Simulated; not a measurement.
**SnS2 (Berndtite-2T): dynamical quadrupoles**

Aim: the second moment of the charge that a moving atom induces in SnS2 (Berndtite-2T).

Main program and level: unnamed code; DFT PBEsol, scalar-relativistic, plane waves, norm-conserving pseudopotentials.

The database entry behind the starting cell differs from later determinations by our own check (c about 0.5 % short), so it need not match the best structure at ambient conditions.

## 1. The starting structure

It takes space group P-3m1 (No. 164, trigonal). The conventional cell has a = 3.639 Å, b = 3.639 Å, c = 5.868 Å, α = 90.00°, β = 90.00°, γ = 120.00°. Nearest to Sn lie 6 S at 2.56 Å. S has 3 Sn at 2.56 Å nearest. Farther neighbours and most contacts between anions are not listed.

## 2. The cell as tabulated

The cell keeps its given size, so that the results do not carry the functional's error in volume. The ions relax in it.

input.yaml

```yaml
crystal:
  lattice:
    - [3.639, 0.0, 0.0]
    - [-1.8195, 3.151466, 0.0]
    - [0.0, 0.0, 5.868]
  atoms:
    - { symbol: Sn, position: [0.0, 0.0, 0.0] }
    - { symbol: S, position: [0.333333, 0.666667, 0.25] }
    - { symbol: S, position: [0.666667, 0.333333, 0.75] }
kpoints:
  mp_grid: { grid: [9, 9, 6] }
hamiltonian:
  xc: pbesol
  pseudopotentials: { kind: nc }
scf:
  occupations: { method: gaussian, width: 0.02 }
output:
  forces: true
  stress: true
  eigenvalues: true
  populations: true
  write_density: true
  write_potential: true
  elf: true
  volumetric_format: npy
relax:
  adjacent_minimum: "off"
  f_tol: 0.001
  max_steps: 60
```

The run is started by

```
> dft run input.yaml --threads 8 --pin off --max-ram 14336MiB --backend cpu --events-out ev --progress --plain --runs-dir out
```

Numbers of over 12 decimals in the logs are rounded to 6 here.

The log of the run:

```text
Warning: the atoms were moved onto the symmetric positions of the space group found under crystal.symmetry.tolerance 1.0e-5 (fractional; no operation is sought that the atoms, as they stand in a round, miss by more than twice it, and no atom is moved by as much as it), and the run uses the moved positions. Before a round's move an operation carried an atom to 3.64e-6 Å from where it should land, the largest such dist [...]
Warning: output.stress: scf.convergence.dr2_threshold = 1e-9 eV (the default of a walk held to its f_tol) is looser than the 3e-10 eV advised for a printed stress (1e-10 eV for each atom of the cell: 3). What an SCF threshold leaves in a stress goes as its square root, and in the free energy as the threshold itself, and one threshold admits the most on a small cell: [figures from the program's tests cut] Every solve  [...]
Engine: dft, aarch64-unknown-linux-gnu
Pseudopotentials: kind: nc
Pseudopotential: Sn, nc, valence charge 14, recommended cutoff 979.609905 eV (normal), Sn.nc.paw (PseudoDojo's, or run here from an input of PseudoDojo's)
Pseudopotential: S, nc, valence charge 6, recommended cutoff 707.496042 eV (normal), S.nc.paw (PseudoDojo's, or run here from an input of PseudoDojo's)
Functional definition: PBEsol
  exchange = pbesol_x
  correlation = pbesol_c
Crystal: 3 atoms, lattice volume = 67.295 Å³
Basis set: ecut = 979.609905 eV, 4685 PW (Γ), exchange–correlation on 80×80×120 points (8 copies of the dense FFT grid, shifted against one another)
Bands: 17, of which v1, the nominal top of the filled ones, is band 13 counted from 1 (12 counted from 0)
Symmetry: 12 space group operations
Space group: P-3m1 (ITA 164), of the structure as read, at distance tolerance 4.1e-5 Å
k-points: 62 of 486
Non-local potential: Sn, projectors of the file, l = 0: 2, l = 1: 2, l = 2: 2, l = 3: 2
Non-local potential: S, projectors of the file, l = 0: 2, l = 1: 2, l = 2: 2
Initial density: superposition of atomic densities (chi_scale 0.1, normalization cell, long waves kept (reshape's long-wave potential 0.08 eV rms))
Initial wavefunctions: pseudopotential atomic-orbital guess
Functional: x = pbesol(κ = 0.804, μ = 0.123457), c = pbesol(β = 0.046)
SCF iter   1: F=—  HF=-2741.473544 eV  |F-HF|=—  |Δ(HF+E_count)|=         —  Δρ=3.17e-2  dr2=8.11e-1  ethr=3.10e-3  ⟨swp⟩=7.2  Hψ=6488  notcnv=0
preconditioner: auto → Resta (q_TF=auto, 2.328 Å⁻¹)  ε∞=3.0  [insulator: Δε(μ)=1.404 eV  Ē_g=16.196 eV  σ=0.020 eV  W_gap=1.00  n_scr=22 (ndim 8)  ℏωp=23.1 eV  f_vac=0.007  D(μ)=0.00/eV (n_scr^D=0)  ε∞_Penn≈3.0]
SCF iter   2: F=—  HF=-2741.277805 eV  |F-HF|=—  |Δ(HF+E_count)|=   1.96e-1  Δρ=1.60e-2  dr2=1.60e-1  ethr=3.10e-3  ⟨swp⟩=2.3  Hψ=1788  notcnv=0
SCF iter   3: F=—  HF=-2741.248554 eV  |F-HF|=—  |Δ(HF+E_count)|=   2.93e-2  Δρ=2.99e-3  dr2=4.11e-3  ethr=6.16e-4  ⟨swp⟩=2.6  Hψ=1673  notcnv=0
SCF iter   4: F=—  HF=-2741.249828 eV  |F-HF|=—  |Δ(HF+E_count)|=   1.27e-3  Δρ=4.90e-4  dr2=2.88e-4  ethr=1.58e-5  ⟨swp⟩=2.0  Hψ=1741  notcnv=0
SCF iter   5: F=—  HF=-2741.249867 eV  |F-HF|=—  |Δ(HF+E_count)|=   3.82e-5  Δρ=1.43e-4  dr2=1.54e-5  ethr=1.11e-6  ⟨swp⟩=2.0  Hψ=1511  notcnv=0
SCF iter   6: F=—  HF=-2741.249907 eV  |F-HF|=—  |Δ(HF+E_count)|=   4.03e-5  Δρ=4.96e-5  dr2=3.42e-6  ethr=5.94e-8  ⟨swp⟩=2.0  Hψ=1502  notcnv=0
SCF iter   7: F=—  HF=-2741.249907 eV  |F-HF|=—  |Δ(HF+E_count)|=   7.04e-8  Δρ=1.52e-5  dr2=3.71e-7  ethr=1.31e-8  ⟨swp⟩=2.1  Hψ=1464  notcnv=0
SCF iter   8: F=-2741.249907 eV  HF=-2741.249907 eV  |F-HF|=1.11e-8  |Δ(HF+E_count)|=   1.54e-9  Δρ=4.52e-6  dr2=3.44e-8  ethr=3.85e-10  ⟨swp⟩=11.2  Hψ=7957  notcnv=0
SCF 1 converged in 8 iterations: F = -2741.249907 eV  dr2 = 3.44e-8
relax step   1: F+E_penalty+E_count = -2741.24990680 eV  Δ(F+E_penalty+E_count) = +0.000e0 eV  max|allowed force component| = 1.039e-1 eV/Å  Δτ_max = 0.0000 Å  (8 SCF iters, dr2 threshold 1.00e-7 eV, accepted)
Initial density: handed on by an earlier stage of this run
Initial wavefunctions: those handed on with the density
iter 1 solved again at ethr=2.19e-6 eV; its pass at ethr=3.10e-3 eV (dr2=5.69e-4 eV) is discarded
SCF iter   1: F=—  HF=-2741.249927 eV  |F-HF|=—  |Δ(HF+E_count)|=         —  Δρ=1.07e-3  dr2=7.29e-4  ethr=2.19e-6  ⟨swp⟩=2.0  Hψ=4643  notcnv=0
preconditioner: auto → Resta (q_TF=auto, 2.328 Å⁻¹)  ε∞=3.1  [insulator: Δε(μ)=1.239 eV  Ē_g=15.983 eV  σ=0.020 eV  W_gap=1.00  n_scr=22 (ndim 8)  ℏωp=23.1 eV  f_vac=0.018  D(μ)=0.00/eV (n_scr^D=0)  ε∞_Penn≈3.1]
SCF iter   2: F=—  HF=-2741.249729 eV  |F-HF|=—  |Δ(HF+E_count)|=   1.98e-4  Δρ=5.44e-4  dr2=1.87e-4  ethr=2.19e-6  ⟨swp⟩=1.9  Hψ=1497  notcnv=0
SCF iter   3: F=—  HF=-2741.249670 eV  |F-HF|=—  |Δ(HF+E_count)|=   5.87e-5  Δρ=7.54e-5  dr2=6.57e-6  ethr=7.20e-7  ⟨swp⟩=2.3  Hψ=1500  notcnv=0
SCF iter   4: F=-2741.249670 eV  HF=-2741.249670 eV  |F-HF|=1.90e-7  |Δ(HF+E_count)|=   3.33e-7  Δρ=3.02e-5  dr2=5.89e-7  ethr=2.59e-9  ⟨swp⟩=12.9  Hψ=9206  notcnv=0
SCF 2 converged in 4 iterations: F = -2741.249670 eV  dr2 = 5.89e-7
relax step   2: F+E_penalty+E_count = -2741.24967026 eV  Δ(F+E_penalty+E_count) = +2.365e-4 eV  max|allowed force component| = 1.150e-1 eV/Å  Δτ_max = 0.0197 Å  (4 SCF iters, dr2 threshold 6.75e-7 eV, rejected (line search))
SCF iter   1: F=—  HF=-2741.250931 eV  |F-HF|=—  |Δ(HF+E_count)|=         —  Δρ=5.78e-4  dr2=2.06e-4  ethr=8.00e-6  ⟨swp⟩=4.1  Hψ=3698  notcnv=0
preconditioner: auto → Resta (q_TF=auto, 2.328 Å⁻¹)  ε∞=3.1  [insulator: Δε(μ)=1.291 eV  Ē_g=16.013 eV  σ=0.020 eV  W_gap=1.00  n_scr=22 (ndim 8)  ℏωp=23.1 eV  f_vac=0.019  D(μ)=0.00/eV (n_scr^D=0)  ε∞_Penn≈3.1]
SCF iter   2: F=—  HF=-2741.250876 eV  |F-HF|=—  |Δ(HF+E_count)|=   5.47e-5  Δρ=2.92e-4  dr2=5.07e-5  ethr=7.90e-7  ⟨swp⟩=1.0  Hψ=1550  notcnv=0
SCF iter   3: F=—  HF=-2741.250868 eV  |F-HF|=—  |Δ(HF+E_count)|=   8.54e-6  Δρ=4.86e-5  dr2=2.78e-6  ethr=1.95e-7  ⟨swp⟩=2.3  Hψ=1529  notcnv=0
SCF iter   4: F=—  HF=-2741.250867 eV  |F-HF|=—  |Δ(HF+E_count)|=   4.96e-7  Δρ=1.83e-5  dr2=1.92e-7  ethr=1.07e-8  ⟨swp⟩=2.0  Hψ=1355  notcnv=0
SCF iter   5: F=-2741.250867 eV  HF=-2741.250867 eV  |F-HF|=9.91e-10  |Δ(HF+E_count)|=   5.55e-8  Δρ=2.61e-6  dr2=6.01e-9  ethr=3.85e-10  ⟨swp⟩=10.1  Hψ=7689  notcnv=0
SCF 3 converged in 5 iterations: F = -2741.250867 eV  dr2 = 6.01e-9
relax step   3: F+E_penalty+E_count = -2741.25086740 eV  Δ(F+E_penalty+E_count) = -9.606e-4 eV  max|allowed force component| = 1.201e-3 eV/Å  Δτ_max = 0.0092 Å  (5 SCF iters, dr2 threshold 1.00e-7 eV, accepted)
[...]
relax step   4: F+E_penalty+E_count = -2741.25086740 eV  Δ(F+E_penalty+E_count) = -1.914e-9 eV  max|allowed force component| = 1.195e-3 eV/Å  Δτ_max = 0.0000 Å  (3 SCF iters, accepted)
SCF iter   1: F=—  HF=-2741.250867 eV  |F-HF|=—  |Δ(HF+E_count)|=         —  Δρ=5.88e-6  dr2=2.09e-8  ethr=8.29e-10  ⟨swp⟩=2.9  Hψ=3246  notcnv=0
preconditioner: auto → Resta (q_TF=auto, 2.328 Å⁻¹)  ε∞=3.1  [insulator: Δε(μ)=1.282 eV  Ē_g=16.013 eV  σ=0.020 eV  W_gap=1.00  n_scr=22 (ndim 8)  ℏωp=23.1 eV  f_vac=0.019  D(μ)=0.00/eV (n_scr^D=0)  ε∞_Penn≈3.1]
SCF iter   2: F=—  HF=-2741.250868 eV  |F-HF|=—  |Δ(HF+E_count)|=   1.90e-7  Δρ=2.99e-6  dr2=5.26e-9  ethr=8.02e-11  ⟨swp⟩=1.0  Hψ=1550  notcnv=0
SCF iter   3: F=-2741.250868 eV  HF=-2741.250868 eV  |F-HF|=8.09e-11  |Δ(HF+E_count)|=   1.74e-9  Δρ=4.33e-7  dr2=1.83e-10  ethr=3.85e-12  ⟨swp⟩=6.1  Hψ=6077  notcnv=0
SCF 5 converged in 3 iterations: F = -2741.250868 eV  dr2 = 1.83e-10
relax step   5: F+E_penalty+E_count = -2741.25086753 eV  Δ(F+E_penalty+E_count) = -1.281e-7 eV  max|allowed force component| = 1.465e-7 eV/Å  Δτ_max = 0.0001 Å  (3 SCF iters, accepted)
SCF converged after 3 iterations
Free energy (F): -2741.250868 eV
Harris-Foulkes:  -2741.250868 eV  (|F-HF|=8.09e-11)
Internal energy: -2741.250868 eV  (E = F + TS)
E sigma→0 (E₀):  -2741.250868 eV
Fermi energy:    7.359333 eV
--- Per-component energies (eV) ---
  E_band       = -114.067586
  E_kinetic    = 1495.249389
  E_local      = -1641.760692  (includes V_loc(G=0)·N_el)
  E_nonlocal   = -986.844905
  E_hartree    = 763.321997
  E_xc         = -767.072217
  E_vxc        = -507.355188  (∫ρ·V_xc dr)
  E_ewald      = -1604.144439
  E_smearing   = -0.000000  (= −TS)
  E_closure    = -0.000000  (closes the sum)
  Σ components = -2741.250868   (vs F -2741.250868, Δ=0.00e0)
--- Forces (eV/Å), atoms counted from 1 ---
  atom   1  Sn     0.00000000     0.00000000     0.00000000
  atom   2  S      0.00000000     0.00000000    -0.00000015
  atom   3  S      0.00000000    -0.00000000     0.00000015
  max |Σ_I F_I| component: 9.86e-32 eV/Å
--- Stress (GPa, compression-positive) ---
        0.801015       0.000000       0.000000
        0.000000       0.801015       0.000000
        0.000000       0.000000       0.607458
  P = ⅓ Tr σ = 0.7365 GPa (7.365 kbar)
--- Band table (eV; the first three rows and the last of 62) ---
  k-point 0: bands = [... 9 lower, 6.0827, 6.3590, 6.3590, 6.7179, 8.5675, 10.2489, 12.0781, 12.0781]
  k-point 1: bands = [... 9 lower, 6.0522, 6.1450, 6.4029, 6.4029, 8.9923, 10.2721, 12.0069, 12.0069]
  k-point 2: bands = [... 9 lower, 6.0074, 6.0074, 6.4751, 6.4751, 9.5601, 10.3135, 11.8715, 11.8715]
  k-point 61: bands = [... 9 lower, 2.5589, 3.0504, 6.3603, 6.3603, 9.7190, 11.9120, 11.9120, 13.6727]
--- Relaxed structure (5 steps of the walk, 4 accepted, 0 SCFs on fresh bases) ---
  F+E_penalty+E_count = -2741.25086753 eV   max|allowed force component| = 1.465e-7 eV/Å
  atoms:
    - { symbol: Sn, position: [0, 0, 0.0] }
    - { symbol: S, position: [0.333333, 0.666667, 0.251579] }
    - { symbol: S, position: [0.666667, 0.333333, 0.748421] }
--- Löwdin populations: 3 sites ---
  site symbol       q [e]
     0     Sn     13.2599
     1      S      6.3007
     2      S      6.3007
  spilling = 0.005338 (of n_electrons = 26.000000)
```

Wall time 6.4 s (8 threads of Arm Neoverse V2, shared host); peak memory 0.67 GiB.

The steps of the relaxation:

```csv
step,energy less that of the first step (eV),largest force component (eV/Å)
1,0.0000,0.1039
2,0.0002,0.1150
3,-0.0010,0.0012
4,-0.0010,0.0012
5,-0.0010,0.0000
```

Relaxation step 2 was tried and not accepted.

The run keeps the 12 symmetry operations that it works with, so distortions that break them were not tested.

Final coordinates:

```cif
data_structure
_symmetry_space_group_name_H-M 'P 1'
_symmetry_Int_Tables_number 1
_cell_length_a 3.6390
_cell_length_b 3.6390
_cell_length_c 5.8680
_cell_angle_alpha 90.000
_cell_angle_beta 90.000
_cell_angle_gamma 120.000
_cell_volume 67.30
loop_
_atom_site_label
_atom_site_type_symbol
_atom_site_fract_x
_atom_site_fract_y
_atom_site_fract_z
_atom_site_occupancy
Sn1 Sn 0.00000 0.00000 0.00000 1
S2 S 0.33333 0.66667 0.25158 1
S3 S 0.66667 0.33333 0.74842 1
```

This step gave:

| Item | Value |
| --- | --- |
| free energy | -2741.2509 eV |
| pressure | 0.7365 GPa |
| energy per atom | -913.7503 eV |
| volume per atom | 22.43 Å³ |
| VBM k | 0, 0.1111, 0 |
| CBM k | 0, 0.4444, 0.3333 |
| gap on the ground-state mesh | 1.282 eV |
| direct gap on the ground-state mesh | 1.848 eV |

Valence density in the ac plane at fractional y = 0.000, with atoms of Sn within 0.2 Å of it. It is the smooth field of the valence electrons, not physical close to the nuclei.

Ten steps, logarithmic in the rise over the least value, from '0' (0.0 e/Å³) to '9' (7.0 e/Å³), each cell a mean:
```
99953222234699
99743322233579
76533333333456
43333333333333
22223334333222
11122333332211
11112333322111
00011222221100
00001122111000
00000111110000
00000011100000
00000111100000
00001111111000
00011222221100
00112233322110
11122333332211
22223334333222
33333333333333
55433333333345
98643322233578
99853222234699
59964222234799
```
Columns run along a (3.6 Å), rows up along c (5.9 Å). Atoms in or near the plane, at fractional coordinates: Sn at (0.00, 0.00).

ELF in the ac plane at fractional y = 0.000, with atoms of Sn within 0.2 Å of it. It is the smooth field of the valence electrons, not physical close to the nuclei.

Values, 22 rows by 14 columns, each cell a mean:
```
0.09 0.26 0.41 0.24 0.21 0.23 0.20 0.18 0.21 0.23 0.21 0.29 0.40 0.20
0.37 0.41 0.32 0.21 0.26 0.33 0.33 0.33 0.34 0.32 0.24 0.23 0.35 0.40
0.31 0.27 0.22 0.25 0.37 0.48 0.52 0.53 0.52 0.46 0.34 0.22 0.23 0.28
0.20 0.20 0.23 0.35 0.50 0.62 0.67 0.67 0.66 0.60 0.47 0.30 0.22 0.20
0.18 0.20 0.25 0.39 0.56 0.68 0.72 0.73 0.72 0.65 0.52 0.33 0.23 0.19
0.12 0.13 0.19 0.37 0.56 0.70 0.75 0.76 0.74 0.67 0.52 0.30 0.17 0.13
0.05 0.07 0.13 0.30 0.52 0.68 0.74 0.76 0.73 0.64 0.47 0.23 0.11 0.06
0.03 0.04 0.08 0.23 0.43 0.60 0.69 0.71 0.67 0.57 0.39 0.17 0.06 0.03
0.01 0.02 0.04 0.12 0.24 0.38 0.47 0.49 0.45 0.34 0.21 0.09 0.03 0.02
0.01 0.01 0.02 0.05 0.08 0.13 0.16 0.17 0.15 0.12 0.07 0.03 0.02 0.01
0.01 0.01 0.01 0.02 0.03 0.04 0.05 0.06 0.05 0.04 0.03 0.02 0.01 0.01
0.01 0.01 0.02 0.04 0.06 0.09 0.12 0.13 0.11 0.09 0.06 0.03 0.01 0.01
0.01 0.02 0.03 0.10 0.19 0.31 0.38 0.40 0.37 0.28 0.17 0.07 0.03 0.01
0.02 0.03 0.07 0.20 0.38 0.55 0.64 0.66 0.62 0.51 0.34 0.14 0.05 0.03
0.04 0.06 0.12 0.29 0.50 0.67 0.74 0.75 0.72 0.63 0.46 0.22 0.10 0.05
0.09 0.11 0.17 0.35 0.55 0.69 0.75 0.76 0.74 0.67 0.51 0.28 0.15 0.10
0.17 0.18 0.24 0.39 0.56 0.69 0.73 0.74 0.73 0.66 0.53 0.33 0.22 0.18
0.20 0.20 0.24 0.36 0.52 0.64 0.68 0.69 0.67 0.61 0.48 0.31 0.23 0.20
0.25 0.23 0.21 0.28 0.41 0.53 0.58 0.58 0.57 0.51 0.38 0.24 0.21 0.23
0.41 0.39 0.29 0.21 0.28 0.36 0.38 0.38 0.38 0.35 0.26 0.22 0.32 0.40
0.16 0.32 0.40 0.23 0.22 0.25 0.22 0.20 0.23 0.25 0.21 0.28 0.41 0.26
0.03 0.15 0.41 0.26 0.20 0.21 0.16 0.14 0.17 0.21 0.20 0.32 0.37 0.08
```
Columns run along a (3.6 Å), rows up along c (5.9 Å). Atoms in or near the plane, at fractional coordinates: Sn at (0.00, 0.00).

Electrostatic potential energy in the ac plane at fractional y = 0.000, with atoms of Sn within 0.2 Å of it. With pseudopotentials it is smooth inside the atoms' cores, unlike the true potential.

Ten even steps from '_' (-12 eV) to '@' (13 eV), each cell a mean:
```
--++==__==##%%%%%%**--__++==
++==__..++##%%%%%%##==__..++
____..==**##%%%%%%##**--____
--==++################**++--
**####%%%%##########%%####**
%%%%%%%%%%########%%%%%%%%%%
@@@@@@@@%%%%####%%%%@@@@@@@@
@@@@@@@@@@%%%%%%%%@@@@@@@@@@
@@@@@@@@@@@@@@@@@@@@@@@@@@@@
@@@@@@@@@@@@@@@@@@@@@@@@@@@@
@@@@@@@@@@@@@@@@@@@@@@@@@@@@
@@@@@@@@@@@@@@@@@@@@@@@@@@@@
@@@@@@@@@@@@@@@@@@@@@@@@@@@@
@@@@@@@@@@@@%%%%%%@@@@@@@@@@
@@@@@@@@@@%%%%##%%%%@@@@@@@@
%%%%%%%%%%%%######%%%%%%%%%%
####%%%%%%####**####%%%%####
====**################**++==
____::++####%%%%%%##**==..__
==--__::++##%%%%%%##++..__--
==**--__==##%%%%%%**--__==++
__==++__--**%%%%%%**::__++--
```
Columns run along a (3.6 Å; values clipped at the 3rd and 97th percentile), rows up along c (5.9 Å). Atoms in or near the plane, at fractional coordinates: Sn at (0.00, 0.00).

(Continued in part 2 of 2.)

[Launcher and loader lines and one remark on files are left out of these logs.]

[Logs are printed without paths, hosts, clocks, repeated set-up lines and the standing remarks that a program may print on its own settings, such as how far it seeks lower states.]

[Hosts, paths, dates, database ids (printed as entryN), source tags and the programs' standing remarks are cut or masked in the printed files.]
